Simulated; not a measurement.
# Angle-resolved view of the (100) face of hcp Sc (8-atom slab), part 2 of 3

Wanted: the bands by layer, the work function or ionisation potential, and valence spectra of the (100) face of hcp Sc (8-atom slab).

DFT, PBE, plane-wave PAW, default files, scalar-relativistic.

So far, work function, upper face (eV): step 3 (relaxation) 3.52.

**4. Layer-resolved bands, DOS and potential (continued)**

A(k,E), total over k along the path and E. Zero: Fermi level.

Ten even steps from '0' (0.0 eV⁻¹) to '9' (12.6 eV⁻¹), each cell a mean:
```
455554555566777678866688887544
333346533334567789998767643333
234553233333344445788987665332
777666544444443333345444578987
899976554431100000133321124688
443222233333100001212355554444
221011112212222232232357654322
311101110012222222113410112333
011010011111122211222100000000
001101000000122222220000000000
001100111111012112100000000000
000111000000011220000000000000
000010100001110000000000000000
000001011110100000000000000000
000000111111000000000000000000
000000000000000000000000000000
000000000000000000000000000000
000000000000000000000000000000
000000000000000000000000000000
000000000000000000000000000000
000000000000000000000000000000
000000000000000000000000000000
```
Columns: k along the path (Å⁻¹) from 0 to 3.09 (not evenly spaced); rows upwards: E (eV) from -7.7 to 1.19.

A(k,E), top over k along the path and E. Zero: Fermi level.

Values in eV⁻¹, 12 rows by 16 columns, each cell a mean:
```
1.31 1.66 1.88 2.38 2.16 2.33 2.79 2.95 2.98 3.25 3.15 2.98 3.10 2.45 1.51 1.20
2.17 2.27 2.30 1.45 1.35 1.23 1.25 1.50 1.58 2.08 2.34 2.35 2.10 2.48 2.64 2.29
2.49 2.31 1.85 1.61 1.33 1.18 0.76 0.45 0.37 0.43 0.99 1.05 0.95 1.12 1.64 2.33
0.80 0.45 0.42 0.43 0.61 0.72 0.81 0.66 0.63 0.90 0.85 1.29 1.65 1.55 1.29 1.00
0.38 0.39 0.33 0.27 0.33 0.37 0.62 0.85 0.83 0.80 0.84 0.39 0.11 0.12 0.19 0.27
0.06 0.32 0.32 0.40 0.35 0.38 0.45 0.68 0.84 0.67 0.22 0.05 0.04 0.04 0.04 0.04
0.02 0.08 0.35 0.32 0.19 0.21 0.40 0.37 0.31 0.09 0.03 0.02 0.02 0.02 0.02 0.02
0.01 0.02 0.10 0.29 0.41 0.40 0.23 0.07 0.03 0.02 0.02 0.01 0.01 0.01 0.01 0.01
0.01 0.01 0.02 0.05 0.15 0.12 0.03 0.02 0.01 0.01 0.01 0.01 0.01 0.01 0.01 0.01
0.01 0.01 0.01 0.01 0.02 0.01 0.01 0.01 0.01 0.01 0.01 0.01 0.01 0.01 0.01 0.01
0.01 0.01 0.01 0.01 0.01 0.01 0.01 0.01 0.01 0.01 0.01 0.01 0.01 0.00 0.01 0.01
0.00 0.00 0.00 0.01 0.01 0.01 0.01 0.01 0.01 0.00 0.00 0.00 0.00 0.00 0.00 0.00
```
Columns: k along the path (Å⁻¹) from 0 to 3.09 (not evenly spaced); rows upwards: E (eV) from -7.7 to 1.19.

A(k,E), middle over k along the path and E. Zero: Fermi level.

Ten even steps from '_' (0.00 eV⁻¹) to '@' (4.86 eV⁻¹), each cell a mean:
```
++++++++==----::::::::----++++++++****++++++++****####++++++
....__....::::::......::::--==++****##**====--==--::........
......::::::::::::::::--========++++**##@@@@@@%%**==::......
++++++++****==------------::..........::----====++####**++++
@@%%@@%%**++====----::..______________::::::..__..::==##%%@@
----::::::::::::::::--::..________..::....::----------::::--
::::..__......::::::....::::::::::::::::::::++####++==::::..
--..__..____....____..::..::::::::::....::==::__....::--====
__..____..______..................__..::--..________________
____..____..____________..::..__....::--____________________
____..________..........__........--::______________________
______..____________________::--::__________________________
________..________________....______________________________
__________..____________..__________________________________
____________............____________________________________
____________________________________________________________
____________________________________________________________
____________________________________________________________
____________________________________________________________
____________________________________________________________
____________________________________________________________
____________________________________________________________
```
Columns: k along the path (Å⁻¹) from 0 to 3.09 (not evenly spaced); rows upwards: E (eV) from -7.7 to 1.19.

Peaks of A(k,E) at the labelled points: for each region the eleven nearest the zero at most, each over 6 % of that point's highest, and the highest may be left out; weight and spread sum the levels within three half widths or 0.3 eV, so near peaks share levels. Peaks of the spectral function, the first 40 of 87 rows:

```csv
point,weight on,E (eV),A (1/eV),weight near the peak,rms spread of levels (eV)
X,total,-1.76,7.667,3,0.074
X,total,-1.12,4.982,2,0.134
X,total,-0.72,12.33,7,0.157
X,total,-0.4,13.11,6,0.112
X,total,-0.06,8.572,5,0.129
X,total,0.48,7.249,2,0.008
X,top,-1.74,1.252,0.547,0.077
X,top,-1.62,1.271,0.547,0.077
X,top,-1.12,1.334,0.6,0.134
X,top,-0.8,2.658,0.944,0.069
X,top,-0.38,3.56,1.442,0.081
X,top,-0.3,3.566,2.395,0.167
X,top,-0.04,3.523,1.525,0.111
X,top,0.5,3.179,0.928,0.006
X,middle,-1.76,3.597,1.258,0.06
X,middle,-0.7,4.892,2.695,0.132
X,middle,-0.6,4.953,3.038,0.152
X,middle,-0.42,4.303,3.244,0.166
X,middle,0.48,0.611,0.101,0.008
Γ,total,-2.14,3.434,1,0
Γ,total,-1.46,3.776,1,0
Γ,total,-1.08,4.528,2,0.111
Γ,total,-0.86,5.403,4,0.19
Γ,total,-0.66,6.414,4,0.184
Γ,total,-0.36,5.442,3,0.173
Γ,total,-0.02,6.641,3,0.101
Γ,total,0.44,4.612,2,0.145
Γ,total,0.72,5.158,3,0.219
Γ,total,1.02,9.142,4,0.145
Γ,top,-2.14,0.794,0.23,0
Γ,top,-1.46,0.627,0.141,0
Γ,top,-1.08,1.48,0.532,0.1
Γ,top,-0.7,1.657,0.62,0.096
Γ,top,-0.36,1.53,0.728,0.153
Γ,top,-0.14,1.772,1.062,0.156
Γ,top,-0.04,1.844,0.761,0.092
Γ,top,0.44,1.567,0.693,0.144
Γ,top,0.74,1.761,1.217,0.127
Γ,top,1.02,3.606,1.494,0.136
Γ,middle,-2.14,1.198,0.35,0
```

The DOS has structure finer than the step of the table below, so its rows give means over 2 eV, whole bins alone (the curve runs from -30.0 to 0.925 eV). Peaks (eV: height): total -28.6: 36.4, -28.0: 73.8, -0.2: 18.8; Sc 3d -0.2: 15.8; Sc 4s -2.6: 2.45, -2.1: 2.85, -1.7: 2.83, -0.2: 1.34; Sc 4p* -0.1: 1.83, 0.5: 1.51; Sc 3p -28.6: 36.2, -28.0: 73.4.

* holds the states left over by the projection beside any projected weight of its own. DOS against E, zero at the Fermi level; means over each step; values in states/eV/cell:

```csv
E (eV),total,Sc 3d,Sc 4s,Sc 4p*,Sc 3p
-28,24.0,0.0674,0.0672,0,23.9
-26,0,0,0,0,0
-24,0,0,0,0,0
-22,0,0,0,0,0
-20,0,0,0,0,0
-18,0,0,0,0,0
-16,0,0,0,0,0
-14,0,0,0,0,0
-12,0,0,0,0,0
-10,0,0,0,0,0
-8,0,0,0,0,0
-6,0.00294,0,0.00292,1.5e-5,0
-4,1.16,0.0553,1.09,0.0221,0
-2,4.49,2.07,2.26,0.158,0
```

Sums over each group's atoms; a table of it gives point samples, which can step over narrow peaks. The DOS of the group by E, zero at the Fermi level; 7 of 15 lines; values in states/eV:

```csv
E (eV),other layers: Sc 3d,middle: Sc 3d,layer 1: Sc 3d,layer 2: Sc 3d,other layers: Sc 4s,layer 3: Sc 3d,middle: Sc 4s
-29,4.0e-4,4.1e-5,5.6e-5,1.5e-4,4.6e-4,1.8e-4,3.7e-5
-28,0.0629,0.0678,0.0160,0.0184,0.0568,0.0275,0.0670
-27,0,0,0,0,0,0,0
-26,0,0,0,0,0,0,0
-25,0,0,0,0,0,0,0
-24,0,0,0,0,0,0,0
-23,0,0,0,0,0,0,0
-22,0,0,0,0,0,0,0
-21,0,0,0,0,0,0,0
-20,0,0,0,0,0,0,0
-19,0,0,0,0,0,0,0
-18,0,0,0,0,0,0,0
-17,0,0,0,0,0,0,0
-16,0,0,0,0,0,0,0
-15,0,0,0,0,0,0,0
-14,0,0,0,0,0,0,0
-13,0,0,0,0,0,0,0
-12,0,0,0,0,0,0,0
-11,0,0,0,0,0,0,0
-10,0,0,0,0,0,0,0
-9,0,0,0,0,0,0,0
-8,0,0,0,0,0,0,0
-7,0,0,0,0,0,0,0
-6,0,0,0,0,0,0,0
-5,1.1e-4,3.9e-5,3.6e-5,5.5e-5,0.0407,1.8e-5,0.0515
-4,0.0127,0.00761,0.00401,0.00492,0.468,0.00352,0.323
-3,0.0817,0.0659,0.0266,0.0287,0.684,0.0251,0.470
-2,0.509,0.395,0.137,0.144,0.979,0.224,0.607
-1,2.35,1.62,0.650,0.806,0.753,0.900,0.327
0,5.48,3.44,2.31,1.73,0.350,1.43,0.193
```

Simulated valence spectra by photon energy, shown to 13 eV, since a deeper line would dwarf them at some energies; the 100 % can be that line's tail at the edge; this run's widths, added to any smearing of the DOS itself: Gaussian 0.15 eV, Lorentzian 0.05 eV plus 0.03 an eV of depth. The intensity by binding energy, zero at the Fermi level; values in % of the maximum within 13 eV:

```csv
binding energy (eV),21.2 eV,150 eV,400 eV,1486.7 eV,5950 eV
-1.0,0.489,0.578,0.894,1.97,1.15
-0.5,1.31,1.40,1.74,2.94,1.77
0.0,53.7,53.7,53.7,53.0,26.3
0.5,66.4,65.5,66.4,67.3,37.0
1.0,44.3,44.4,48.4,76.3,72.1
1.5,25.3,25.9,31.9,77.6,92.3
2.0,11.4,12.5,19.2,71.5,96.0
2.5,4.91,6.01,11.9,57.9,81.4
3.0,2.61,3.59,8.63,48.0,68.6
3.5,1.24,1.98,5.66,33.9,48.5
4.0,0.824,1.52,4.97,31.3,44.9
4.5,0.398,0.836,2.94,18.1,25.2
5.0,0.161,0.387,1.33,6.70,7.88
5.5,0.0797,0.241,0.809,2.98,2.19
6.0,0.0591,0.218,0.763,2.62,1.56
6.5,0.0468,0.210,0.760,2.54,1.33
7.0,0.0384,0.207,0.773,2.55,1.24
7.5,0.0322,0.208,0.795,2.60,1.19
8.0,0.0274,0.212,0.822,2.68,1.18
8.5,0.0236,0.217,0.856,2.78,1.19
9.0,0.0206,0.224,0.894,2.90,1.21
9.5,0.0182,0.232,0.936,3.03,1.25
10.0,0.0162,0.241,0.983,3.18,1.29
10.5,0.0144,0.252,1.04,3.35,1.35
11.0,0.0130,0.265,1.09,3.53,1.41
11.5,-,0.279,1.16,3.74,1.48
12.0,-,0.294,1.23,3.96,1.56
12.5,-,0.312,1.30,4.21,1.65
```

Maxima picked by a test of local sharpness, so broad peaks and shoulders can be missing; peaks within 0.45 eV of a curve's cut are left out. Valence peaks, by row:

```csv
photon energy (eV),binding energy (eV),height (% of the maximum within 13 eV),main shell,its share (%)
21.2,0.2,100,Sc 3d,99.36
150,28.1,284.8,Sc 3p,99.79
150,0.2,100,Sc 3d,98.29
400,28.1,1227,Sc 3p,99.94
400,0.2,100,Sc 3d,93.44
1487,28.1,3974,Sc 3p,99.94
1487,3.8,34.34,Sc 4s,93.69
1487,3.05,48.43,Sc 4s,93.76
1487,2.55,59.01,Sc 4s,92.43
1487,1.65,79.48,Sc 4s,81.15
1487,1,76.68,Sc 4s,59.58
1487,0.2,100,Sc 3d,62.82
5950,28.1,1517,Sc 3p,99.81
5950,3.8,49.31,Sc 4s,98.51
5950,3.05,69.33,Sc 4s,98.82
5950,2.55,83.26,Sc 4s,98.83
5950,2,96.68,Sc 4s,98.53
5950,1.7,100,Sc 4s,98.06
5950,0.2,52.81,Sc 4s,83.54
```

From the Fermi level. Planar mean, electrostatic potential against z:

```csv
z (Å),"planar mean, electrostatic potential (eV)"
0.0,3.52
0.5,3.52
1.0,3.52
1.5,3.53
2.0,3.53
2.5,3.53
3.0,3.52
3.5,3.51
4.0,3.49
4.5,3.42
5.0,3.23
5.5,2.71
6.0,1.44
6.5,-1.88
7.0,-7.07
7.5,-8.67
8.0,-8.03
8.5,-4.28
9.0,-1.57
9.5,-4.63
10.0,-8.09
10.5,-8.34
11.0,-6.39
11.5,-1.85
12.0,-1.54
12.5,-5.80
13.0,-7.90
13.5,-7.85
14.0,-5.56
14.5,-1.94
15.0,-3.63
15.5,-7.58
16.0,-8.35
16.5,-7.69
17.0,-2.86
17.5,1.01
18.0,2.54
18.5,3.14
19.0,3.38
19.5,3.47
20.0,3.50
20.5,3.51
21.0,3.52
21.5,3.52
22.0,3.52
22.5,3.52
23.0,3.52
```

The intensity, Sc L-alpha has structure finer than the step of the table below, so its rows give means over 1 eV, whole bins alone (the curve runs from -30.0 to 1.43 eV). Peaks (eV: height): -0.3: 99.6.

Shapes are the site's partial DOS without matrix elements, which overweights lines from ligand s bands. Intensity, Sc L-alpha against emission energy less the core level's binding energy, zero at the Fermi level; means over each step:

emission energy less the core level's binding energy (eV), intensity, Sc L-alpha (% of the unpolarised maximum) and a bar:
```
      -29        0.3 
      -28        0.6 
      -27        0.2 
      -26        0.1 
      -25        0.0 
      -24        0.0 
      -23        0.0 
      -22        0.0 
      -21        0.0 
      -20        0.0 
      -19        0.0 
      -18        0.0 
      -17        0.0 
      -16        0.0 
      -15        0.0 
      -14        0.0 
      -13        0.0 
      -12        0.0 
      -11        0.0 
      -10        0.1 
       -9        0.1 
       -8        0.1 
       -7        0.1 
       -6        0.2 
       -5        0.3 
       -4        0.9 
       -3        3.6 ##
       -2       16.7 #########
       -1       56.0 #############################
        0       57.4 ##############################
```

Recipe: projected DOS times atomic cross section and asymmetry factor (linear light, 30° from the polarisation), occupied states only, Fermi edge at 300 K, a Lorentzian width of 0.05 eV growing by 0.03 eV per eV of binding energy, and a resolution of 0.15 eV. Each atom is damped by exp[−depth/(λ cos θ)], θ = 0° from the normal, λ from the universal curve. Curves are cut 10 eV under the photon energy, above any shell that the free atom's threshold puts out of reach, or at the lower edge of the window: 11.2 eV at 21.2 eV, 30 eV at 150 eV, 30 eV at 400 eV, 30 eV at 1486.7 eV and 30 eV at 5950 eV. A star in tables and legends marks shells that hold the states left over by the projection (1.5 % of the filled ones), a stand-in for orbitals that the files don't project on. Matrix elements of the solid and inelastic losses aren't modelled, nor non-dipole terms, which matter above 3 keV.

Share of each shell in the spectrum's area (%), by photon energy:

```csv
shell,21.2 eV,150 eV,400 eV,1486.7 eV,5950 eV
Sc 4s,2.7,1.2,1.3,2.9,10.6
Sc 3p,0.0,81.0,94.0,96.0,89.1
Sc 3d,97.1,17.7,4.6,1.0,0.2
```

Regions along c: top from 14.6 to 20.5 Å, middle from 10.0 to 13.6 Å.

States with weight above 0.08 nearest the zero at X of the zone, within the window kept, -4.9 to 1.2 eV (levels that the program groups as degenerate share a row):

```csv
E (eV),"weight, total","weight, top","weight, middle"
-0.59,1.00,0.03,0.85
-0.44,1.00,0.29,0.26
-0.42,1.00,0.29,0.32
-0.35,1.00,0.25,0.34
-0.27,1.00,0.50,0.10
-0.26,1.00,0.07,0.52
-0.07,1.00,0.46,0.01
-0.02,1.00,0.49,0.06
0.48,1.00,0.18,0.05
0.49,1.00,0.75,0.05
```

States with weight above 0.08 nearest the zero at Γ of the zone, within the window kept, -4.9 to 1.2 eV (levels that the program groups as degenerate share a row):

```csv
E (eV),"weight, total","weight, top","weight, middle"
-0.87,1.00,0.15,0.46
-0.70,1.00,0.34,0.23
-0.59,1.00,0.13,0.47
-0.36,1.00,0.30,0.17
-0.16,1.00,0.30,0.29
-0.03,1.00,0.33,0.22
0.08,1.00,0.14,0.57
0.43,1.00,0.36,0.16
0.72,1.00,0.33,0.21
0.97,1.00,0.33,0.25
```

States with weight above 0.08 nearest the zero at Y of the zone, within the window kept, -4.9 to 1.2 eV (levels that the program groups as degenerate share a row):

```csv
E (eV),"weight, total","weight, top","weight, middle"
-0.17,1.00,0.00,0.02
-0.17,1.00,0.93,0.02
0.17,1.00,0.08,0.58
0.18,1.00,0.13,0.58
0.55,1.00,0.34,0.25
0.55,1.00,0.20,0.26
0.75,1.00,0.55,0.12
0.77,1.00,0.23,0.11
0.84,1.00,0.33,0.44
0.84,1.00,0.17,0.41
```

States with weight above 0.08 nearest the zero at S of the zone, within the window kept, -4.9 to 1.2 eV (levels that the program groups as degenerate share a row):

```csv
E (eV),"weight, total","weight, top","weight, middle"
-0.04,1.00,0.68,0.23
-0.04,1.00,0.03,0.25
0.07,1.00,0.26,0.40
0.08,1.00,0.07,0.39
0.09,1.00,0.06,0.68
0.09,1.00,0.05,0.69
0.52,1.00,0.02,0.22
0.53,1.00,0.01,0.21
0.53,1.00,0.71,0.20
0.54,1.00,0.66,0.20
```

The largest force component on a free atom is 0.016 eV/Å, so the atoms are at rest for these settings too. At the Fermi level the DOS is 17.43 states/eV a cell, and on the broadened curves Sc 3d holds 85 % of the total there.

Measured cost: 43 s on 4 threads of AMD EPYC 7B13 (Zen 3), shared host (SCF, states at listed k-points, fields at the nuclei and DOS, PBE, Sc, 8 atoms, k-mesh 12×8×1, cutoff 420 eV).

(Continued in part 3 of 3.)

[Logs are printed without paths, hosts, clocks, repeated set-up lines and the standing remarks that a program may print on its own settings, such as how far it seeks lower states.]

[Hosts, paths, dates, database ids (printed as entryN), source tags and the programs' standing remarks are cut or masked in the printed files.]

[Maps of the electrostatic potential energy from the program leave out the sawtooth potential of an applied field or a dipole correction, so their vacuum need not be flat; work functions include it.]
